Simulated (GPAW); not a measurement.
CaGaSiH (P3m1), treated twice.

```cif
data_structure
_symmetry_space_group_name_H-M 'P 1'
_symmetry_Int_Tables_number 1
_cell_length_a 4.0911
_cell_length_b 4.0911
_cell_length_c 4.7628
_cell_angle_alpha 90.000
_cell_angle_beta 90.000
_cell_angle_gamma 120.000
_cell_volume 69.04
loop_
_atom_site_label
_atom_site_type_symbol
_atom_site_fract_x
_atom_site_fract_y
_atom_site_fract_z
_atom_site_occupancy
Ca1 Ca 0.33333 0.66667 0.00000 1
Ga2 Ga 0.00000 0.00000 0.55680 1
Si3 Si 0.66667 0.33333 0.43370 1
H4 H 0.00000 0.00000 0.92500 1
```

The cell and positions come from the Crystallography Open Database and are kept as given unless a step says otherwise.

The first (GPAW, G0W0 on LDA, PAW, 3×3×2 mesh, 107 bands, screening to 78 eV, Godby-Needs plasmon pole) moved the gap on the mesh from 0.33 eV to 1.08 eV.

Q: What gap does the second give (GPAW, G0W0 on LDA, extrapolated in the cutoff, PAW, 3×3×2 mesh, screening to 130 eV, Godby-Needs plasmon pole)?

1.20 eV, that is +0.12 eV from the first. 

These stock PAW sets were not made for GW; the filled d or f shell of Ga lies in the frozen core, which bears on start and correction.

In the G0W0, extrapolated in the cutoff run levels were corrected at 3 k points alone, so a gap called «on the mesh» is the least over those, and an edge elsewhere would be missed.

Measured cost of this study's runs, whether or not they are used above (GPAW, LDA, CaGaSiH, 4 atoms, cutoff 600 eV), all on 4 MPI ranks of Arm Neoverse V1, shared host:

| run | k-mesh | bands | screening cutoff | frequencies | wall time |
| --- | --- | --- | --- | --- | --- |
| SCF | 6×6×6 | – | – | – | 10 s |
| states at fixed density | 3×3×2 | 242 | – | – | 31 s |
| G0W0 | 3×3×2 | 107 | 78 eV | plasmon pole | 15 s |
| G0W0 | 3×3×2 | – | 130 eV | plasmon pole | 84 s |

Each time is that of one step. Some steps read the files of earlier runs, which need not all be listed here.

[Paths, hosts, dates, memory and timing lines, banners, echoed tables and standing remarks are left out of the program output.]

[Logs are printed without paths, hosts, clocks, repeated set-up lines and the standing remarks that a program may print on its own settings, such as how far it seeks lower states.]

[Runs of the session that timed out or met a known fault of the program may be left out.]

[Hosts, paths, dates, database ids (printed as entryN), source tags and the programs' standing remarks are cut or masked in the printed files.]
